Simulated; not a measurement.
# The antisite P_Al in AlPO4 (P3_121) at charge 0, part 2 of 2

Wanted: the geometry of P_Al at charge 0 in AlPO4 (P3_121), and the states that it brings. We take a cell of 72 host atoms with 1 Al taken out and 1 P put in.

Plane-wave PAW DFT, PBEsol; relaxation and single points of a defect supercell.

So far: Starting point; Geometry, PBEsol.

### 3. Levels and charges at this geometry

Level of this step: plane-wave PAW DFT, PBEsol; single point of a neutral defect supercell on the structure relaxed with PBEsol.

The relaxed structure is kept and the sampling changed to a 2×2×2 shifted mesh. This run also reports how far each state near the gap is spread.

The sampling is now a 2×2×2 shifted mesh.

q0.point/input.yaml

```yaml
crystal:
  checkpoint: "../q0.relax.run"
  host: checkpoint
basis:
  ecutwfc: 420
  xc_grid: 2
hamiltonian:
  xc: pbesol
kpoints:
  mp_grid: { grid: [2, 2, 2], shift: [0.5, 0.5, 0.5] }
scf:
  occupations: { method: fermi_dirac, width: 0.01 }
  max_iter: 100
output:
  forces: true
  eigenvalues: true
  charged_corrections:
    epsilon: [2.41, 2.41, 2.45]
    static_epsilon: 4.71
    defect_position: [0.733586, 0.5, 0.333333]
  eigenstates: { localisation: true }
  populations: true
  band_densities: [{ bands: [v1, v1] }, { bands: [c1, c1] }]
  write_density: true
  write_potential: true
  volumetric_format: npy
  elf: true
checkpoint:
  read: "../q0.relax.run"
  write: "../q0.point.run"
  compress: false
  write_wavefunctions: false
  write_every: 100000
```

The run is started by

```
$ dft run input.yaml --threads 4 --pin off --max-ram 7536MiB --backend cpu --events-out ev --progress --plain --runs-dir out
```

Numbers of over 12 decimals in the logs are rounded to 6 here.

Output:

```text
[...]
crystal.checkpoint: the structure is that of <dir>, a `relax` run, at its step 20: its result, under pbesol at a charge of 0 e; 72 atoms read, 0 with a starting moment; crystal.structure_sha256 for this input is
[...]
Crystal: 72 atoms, lattice volume = 946.487 Å³
Basis set: ecut = 420 eV, 18493 PW (Γ), exchange–correlation on 144×144×150 points (8 copies of the dense FFT grid, shifted against one another)
Bands: 265, of which v1, the nominal top of the filled ones, is band 193 counted from 1 (192 counted from 0)
Symmetry: 1 space group operations
[...]
k-points: 4 of 8 (time reversal used)
[...]
Stability of the state it starts from, as read at its close in the unpolarized treatment: not read negative (Ritz values of 1 − χ₀K, real part plus size of imaginary part, from 1.0 to 1.3, by its mixing steps under no symmetry)
[...]
iter 1 solved again at ethr=7.02e-8 eV; its pass at ethr=3.10e-3 eV (dr2=2.71e-4 eV) is discarded
[...]
SCF iter   5: F=-42375.296736 eV  HF=-42375.296736 eV  |F-HF|=2.86e-9  |Δ(HF+E_count)|=   3.92e-8  Δρ=2.94e-6  dr2=7.69e-8  ethr=2.59e-11  ⟨swp⟩=16.5  Hψ=7425  notcnv=0
SCF 1 converged in 5 iterations: F = -42375.296736 eV  dr2 = 7.69e-8
[...]
SCF converged after 5 iterations
Free energy (F): -42375.296736 eV
[...]
Internal energy: -42375.296736 eV  (E = F + TS)
E sigma→0 (E₀):  -42375.296736 eV
Fermi energy:    5.963774 eV
[...]
--- Forces (eV/Å), atoms counted from 1 ---
  atom   1  Al    -0.00590556    -0.00709439    -0.00512408
  atom   2  Al    -0.00192980    -0.00133369     0.00040704
  [... 20 atoms left out ...]
  atom  23  P      0.00007343    -0.01757437     0.00303820
  [... 17 atoms left out ...]
  atom  41  P     -0.00178977    -0.00733078     0.01539154
  atom  42  P      0.00274702    -0.00271006     0.00048923
  [... 1 atom left out ...]
  atom  44  O     -0.00149208    -0.00047967    -0.00280148
  [... 4 atoms left out ...]
  atom  49  O     -0.00063025    -0.00046675     0.00094344
  [... 2 atoms left out ...]
  atom  52  O     -0.01569889    -0.00344498     0.01227281
  [... 2 atoms left out ...]
  atom  55  P      0.00157589    -0.00154383     0.00183080
  [... 4 atoms left out ...]
  atom  60  P     -0.00322008     0.00736123     0.00710099
  [... 4 atoms left out ...]
  atom  65  O      0.01926228     0.02868843    -0.01935492
  [... 1 atom left out ...]
  atom  67  O      0.00327224    -0.01070240    -0.01077262
  [... 5 atoms left out ...]
  max |Σ_I F_I| component: 1.09e-4 eV/Å
--- Band table (eV) ---
[...]
[... further k-points left out ...]
--- Löwdin populations: 72 sites ---
  site symbol       q [e]
     0     Al      1.6067
     1     Al      1.6090
  [... 20 atoms left out ...]
    22      P      2.7774
  [... 17 atoms left out ...]
    40      P      2.7987
    41      P      2.7800
  [... 1 atom left out ...]
    43      O      6.6890
  [... 4 atoms left out ...]
    48      O      6.7794
  [... 2 atoms left out ...]
    51      O      6.7415
  [... 2 atoms left out ...]
    54      P      3.7192
  [... 4 atoms left out ...]
    59      P      2.7970
  [... 4 atoms left out ...]
    64      O      6.6875
  [... 1 atom left out ...]
    66      O      6.7502
  [... 5 atoms left out ...]
  spilling = 0.014836 (of n_electrons = 386.000000)
--- Band densities, each state counted as filled ---
  window                                       electrons  max residual (eV)  cut levels
  bands: [v1, v1]                               2.000000             2.5e-9           0
  bands: [c1, c1]                               2.000000             3.0e-4           0
```

The job ended after 52 s (4 threads of Intel Xeon 6975P-C (Granite Rapids), shared host; peak memory 4.5 GiB; 3.3 min of CPU time).

Reading the cycles: dr2 is the Hartree energy of the density residual (eV), the measure of convergence; HF is the Harris–Foulkes estimate of the energy, which meets the free energy F at convergence.

Under PBEsol at a 2×2×2 shifted mesh the largest force component on this structure is 0.03 eV/Å.

States next to the filling edge at the first k-point, on the run's own zero (eigenstates.tsv). The participation number counts the atoms that a state is spread over, of 72; bands count from 0.

| spin | band | energy (eV) | occupation | participation | largest share on | share |
| --- | --- | --- | --- | --- | --- | --- |
| both | 187 | 1.948 | 2.00 | 37.8 | O36 | 0.06 |
| both | 188 | 1.993 | 2.00 | 34.6 | O17 | 0.05 |
| both | 189 | 2.014 | 2.00 | 25.8 | O43 | 0.08 |
| both | 190 | 2.069 | 2.00 | 8.8 | O52 | 0.26 |
| both | 191 | 2.144 | 2.00 | 8.2 | O67 | 0.27 |
| both | 192 | 3.833 | 2.00 | 4.4 | P55 | 0.39 |
| both | 193 | 8.311 | 0.00 | 4.4 | P55 | 0.45 |
| both | 194 | 8.502 | 0.00 | 62.9 | P55 | 0.04 |
| both | 195 | 8.950 | 0.00 | 26.5 | P55 | 0.15 |
| both | 196 | 9.262 | 0.00 | 38.7 | P55 | 0.10 |
| both | 197 | 9.331 | 0.00 | 47.5 | P55 | 0.06 |

Under PBEsol at the first k-point of a 2×2×2 shifted mesh, the highest filled state is spread over 4 of 72 atoms, and the lowest empty one, 4.48 eV above it, is spread over 4 of 72 atoms.

Valence electrons by atom (Löwdin), nearest atoms first, with the excess over far atoms of the same element, which can also hold differences between inequivalent host sites (the log counts sites from 0):

| atom | distance from the centre (Å) | electrons | excess |
| --- | --- | --- | --- |
| P55 | 0.27 | 3.719 | 0.945 |
| O44 | 1.54 | 6.689 | -0.099 |
| O65 | 1.56 | 6.688 | -0.101 |
| O67 | 1.84 | 6.750 | -0.038 |
| O52 | 1.87 | 6.742 | -0.047 |
| P42 | 2.97 | 2.780 | 0.006 |
| P23 | 2.99 | 2.777 | 0.003 |
| P60 | 3.24 | 2.797 | 0.023 |

Smooth density of the highest filled band in the bc plane at fractional x = 0.734, through the centre, with atoms of Al and P and O within 0.45 Å of it.

Values in Å⁻³, 13 rows by 16 columns, each cell a mean:
```
0.00 0.00 0.00 0.00 0.00 0.00 0.00 0.00 0.00 0.00 0.00 0.00 0.00 0.00 0.00 0.00
0.00 0.00 0.00 0.00 0.00 0.00 0.00 0.00 0.00 0.00 0.00 0.00 0.00 0.00 0.00 0.00
0.00 0.00 0.00 0.00 0.00 0.00 0.00 0.00 0.00 0.00 0.00 0.00 0.00 0.00 0.00 0.00
0.00 0.00 0.00 0.00 0.00 0.00 0.00 0.00 0.00 0.00 0.00 0.00 0.00 0.00 0.00 0.00
0.00 0.00 0.00 0.00 0.00 0.00 0.00 0.00 0.00 0.00 0.00 0.00 0.00 0.00 0.00 0.00
0.00 0.00 0.00 0.00 0.00 0.00 0.00 0.00 0.00 0.00 0.00 0.00 0.00 0.00 0.00 0.00
0.00 0.00 0.00 0.00 0.00 0.00 0.02 0.01 0.00 0.00 0.01 0.01 0.00 0.00 0.00 0.00
0.00 0.00 0.00 0.00 0.00 0.00 0.07 0.03 0.02 0.02 0.16 0.05 0.00 0.00 0.00 0.00
0.00 0.00 0.00 0.00 0.00 0.00 0.00 0.01 0.02 0.05 0.02 0.01 0.00 0.00 0.00 0.00
0.00 0.00 0.00 0.00 0.01 0.01 0.00 0.00 0.04 0.05 0.01 0.00 0.00 0.00 0.00 0.00
0.00 0.00 0.00 0.00 0.01 0.01 0.00 0.00 0.00 0.00 0.00 0.00 0.00 0.00 0.00 0.00
0.00 0.00 0.00 0.00 0.00 0.00 0.00 0.00 0.00 0.00 0.00 0.00 0.00 0.00 0.00 0.00
0.00 0.00 0.00 0.00 0.00 0.00 0.00 0.00 0.00 0.00 0.00 0.00 0.00 0.00 0.00 0.00
```
Columns run along b (10.0 Å), rows up along c (11.0 Å). Atoms in or near the plane, at fractional coordinates: Al at (0.00, 0.34), Al at (0.26, 0.98), P at (0.00, 0.82), P at (0.27, 0.49), O at (0.43, 0.43), O at (0.13, 0.86), O at (0.15, 0.40), P at (0.50, 0.33), Al at (0.77, 0.00), P at (0.50, 0.83), O at (0.63, 0.88).

Smooth density of the lowest empty band in the bc plane at fractional x = 0.734, through the centre, with atoms of Al and P and O within 0.45 Å of it.

Values in units of 1e-2 Å⁻³, 13 rows by 16 columns, each cell a mean:
```
0.1 0.1 0.1 0.1 0.1 0.0 0.2 0.1 0.1 0.1 0.2 0.1 0.1 0.1 0.2 0.1
0.1 0.3 0.9 0.1 0.1 0.1 0.1 0.1 0.1 0.3 0.9 0.1 0.1 0.1 0.1 0.1
0.1 0.1 0.2 0.1 0.1 0.2 0.2 0.2 0.2 0.2 0.1 0.1 0.1 0.2 0.3 0.2
0.1 0.1 0.1 0.1 0.1 0.1 0.1 0.1 0.1 0.1 0.1 0.1 0.1 0.1 0.1 0.1
0.1 0.1 0.1 0.1 0.0 0.1 0.1 0.1 0.1 0.1 0.1 0.0 0.1 0.1 0.1 0.1
0.1 0.1 0.1 0.1 0.1 0.2 0.1 0.1 0.1 0.1 0.1 0.1 0.1 0.1 0.1 0.1
0.1 0.1 0.1 0.1 0.2 0.4 2.2 0.5 0.5 0.2 0.1 0.3 0.2 0.1 0.1 0.0
0.1 0.1 1.4 0.5 0.2 0.7 6.9 2.1 3.9 0.9 0.1 0.1 0.1 0.0 0.1 0.1
0.1 0.1 0.1 0.1 0.0 0.0 0.2 1.2 3.0 4.7 1.4 0.2 0.1 0.1 0.2 0.1
0.1 0.2 0.1 0.0 0.0 0.0 0.1 1.5 8.8 9.7 3.1 0.7 0.2 0.2 0.2 0.1
0.1 0.1 0.1 0.1 0.1 0.1 0.1 0.2 1.1 1.5 0.9 0.3 0.1 0.1 0.1 0.1
0.1 0.1 0.1 0.1 0.1 0.1 0.1 0.1 0.2 0.3 0.3 0.1 0.0 0.1 0.2 0.2
0.1 0.2 0.2 0.1 0.1 0.1 0.1 0.1 0.1 0.2 0.2 0.2 0.1 0.2 0.2 0.1
```
Columns run along b (10.0 Å), rows up along c (11.0 Å). Atoms in or near the plane, at fractional coordinates: Al at (0.00, 0.34), Al at (0.26, 0.98), P at (0.00, 0.82), P at (0.27, 0.49), O at (0.43, 0.43), O at (0.13, 0.86), O at (0.15, 0.40), P at (0.50, 0.33), Al at (0.77, 0.00), P at (0.50, 0.83), O at (0.63, 0.88).

ELF in the bc plane at fractional x = 0.734, through the centre, with atoms of Al and P and O within 0.45 Å of it. It is the smooth field of the valence electrons, not physical close to the nuclei.

Values, 13 rows by 16 columns, each cell a mean:
```
0.20 0.34 0.57 0.27 0.08 0.68 0.80 0.74 0.24 0.48 0.74 0.50 0.10 0.64 0.81 0.72
0.35 0.73 0.63 0.75 0.19 0.40 0.63 0.54 0.27 0.76 0.68 0.77 0.19 0.38 0.64 0.57
0.14 0.60 0.72 0.64 0.11 0.05 0.22 0.19 0.19 0.42 0.52 0.44 0.06 0.07 0.28 0.15
0.33 0.15 0.09 0.06 0.06 0.03 0.06 0.22 0.40 0.21 0.03 0.02 0.02 0.03 0.11 0.23
0.14 0.05 0.05 0.31 0.51 0.32 0.04 0.07 0.15 0.05 0.09 0.28 0.30 0.11 0.02 0.07
0.02 0.02 0.12 0.43 0.63 0.43 0.10 0.07 0.01 0.02 0.21 0.59 0.64 0.29 0.17 0.15
0.13 0.26 0.50 0.39 0.11 0.51 0.66 0.62 0.10 0.20 0.41 0.42 0.27 0.55 0.74 0.68
0.17 0.73 0.66 0.75 0.38 0.60 0.75 0.72 0.32 0.52 0.75 0.67 0.29 0.52 0.78 0.63
0.03 0.50 0.74 0.63 0.13 0.13 0.32 0.37 0.12 0.51 0.40 0.39 0.08 0.10 0.22 0.06
0.21 0.16 0.11 0.06 0.25 0.61 0.43 0.24 0.44 0.38 0.09 0.02 0.01 0.02 0.07 0.09
0.30 0.17 0.02 0.02 0.13 0.40 0.26 0.07 0.21 0.11 0.02 0.15 0.31 0.14 0.02 0.11
0.04 0.02 0.04 0.12 0.12 0.05 0.02 0.01 0.02 0.01 0.05 0.28 0.57 0.40 0.05 0.02
0.05 0.02 0.07 0.09 0.09 0.20 0.43 0.37 0.06 0.05 0.10 0.07 0.12 0.18 0.31 0.29
```
Columns run along b (10.0 Å), rows up along c (11.0 Å). Atoms in or near the plane, at fractional coordinates: Al at (0.00, 0.34), Al at (0.26, 0.98), P at (0.00, 0.82), P at (0.27, 0.49), O at (0.43, 0.43), O at (0.13, 0.86), O at (0.15, 0.40), P at (0.50, 0.33), Al at (0.77, 0.00), P at (0.50, 0.83), O at (0.63, 0.88).

### 4. What came out

```json
{"charge": "0", "total moment": "none, the run has no spin polarisation", "energy gained in the first finished relaxation of this state as set up": "4.65 eV, from the randomly displaced start", "largest displacement from the ideal sites": "1.01 Å", "neighbours of P55": "O 1.71, O 1.72, O 1.85, O 1.86, P 3.12, P 3.12, P 3.17 Å", "move of P55 off its site": "0.26 Å", "highest filled state at the first k-point": "spread over 4 of 72 atoms", "lowest empty state at the first k-point": "4.48 eV above it, spread over 4 of 72 atoms"}
```

At charge 0 the cell relaxes by 4.65 eV from its start (a figure that depends in part on that start) in its first finished relaxation; after the last one (PBEsol) atoms stand up to 1.01 Å from the ideal sites; at the first k-point the highest filled state is spread over 4 of 72 atoms and the lowest empty one lies 4.48 eV above it. The energy fell by 4.652 eV from the randomly displaced start; against the sites as typed, O52 ends farthest off, by 1.01 Å, once the mean shift is taken out. What this leaves open: PBEsol makes the gap too small and tends to spread out bound carriers.

[Logs are printed without paths, hosts, clocks, repeated set-up lines and the standing remarks that a program may print on its own settings, such as how far it seeks lower states.]

[Hosts, paths, dates, database ids (printed as entryN), source tags and the programs' standing remarks are cut or masked in the printed files.]

[A defect's name tells the site on which it was built; relaxed atoms can leave that site.]

[For some hosts the program warned that the k-mesh of the response run may be too coarse for force constants and the static dielectric constant; such warnings are not shown here.]
